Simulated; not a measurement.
Computed results, one entry a study.

```json
{"subject": "AsPb (model structure): optical spectrum from first principles", "lattice_ang": [[3.7213, -0.0, 0.0], [-0.0, 3.7213, 0.0], [0.0, 0.0, 3.7213]], "atoms": [["Pb", 0.5, 0.5, 0.5], ["As", 0.0, 0.0, 0.0]], "method": "DFT, PBE, plane-wave PAW, default files, scalar-relativistic, independent-particle optical response without local fields (and 2 further levels or steps)", "program": "unnamed code", "settings_of_one_run": "response mesh 11×11×11, line width 0.1 eV, carrier damping 0.03 eV, cutoff 420 eV, Fermi-Dirac occupations, smearing width 0.1 eV, geometry relaxed", "cost": "3 runs, 60 s in all on 2 threads of Arm Neoverse V2, shared host (the runs of this entry)", "notes": "The structure was built from a prototype and need not be the compound’s stable phase. The program’s warnings: optics on partly filled bands. The Fermi-Dirac width of 0.1 eV acts as an electron temperature of 1200 K in the carriers’ term. In the base run ε includes the program’s bounded estimate of what the bands above those summed add. Along x the bare Drude plasma energy is 8.5 eV; Re ε first rises through zero at 2.72 eV, far lower, because interband transitions screen the carriers. Im ε is 12 there, so the loss peak at that energy is weak. Spin-orbit coupling is left out although heavy atoms are present. The cell grew by 37 % in the relaxation, which can come from the guessed start or, where layers or molecules are weakly bound, from the missing dispersion term; a larger cell lowers ε.", "results": {"gap_on_the_path": "0 eV", "main_peak_of_the_optical_conductivity_above_1_ev_first_axis": "3.01 eV", "drude_plasma_energy_first_axis": "8.46 eV", "centre_of_weight_of_the_strongest_loss_peak_in_the_window_first_axis": "14.7 eV"}}
```

[Logs are printed without paths, hosts, clocks, repeated set-up lines and the standing remarks that a program may print on its own settings, such as how far it seeks lower states.]

[Hosts, paths, dates, database ids (printed as entryN), source tags and the programs' standing remarks are cut or masked in the printed files.]
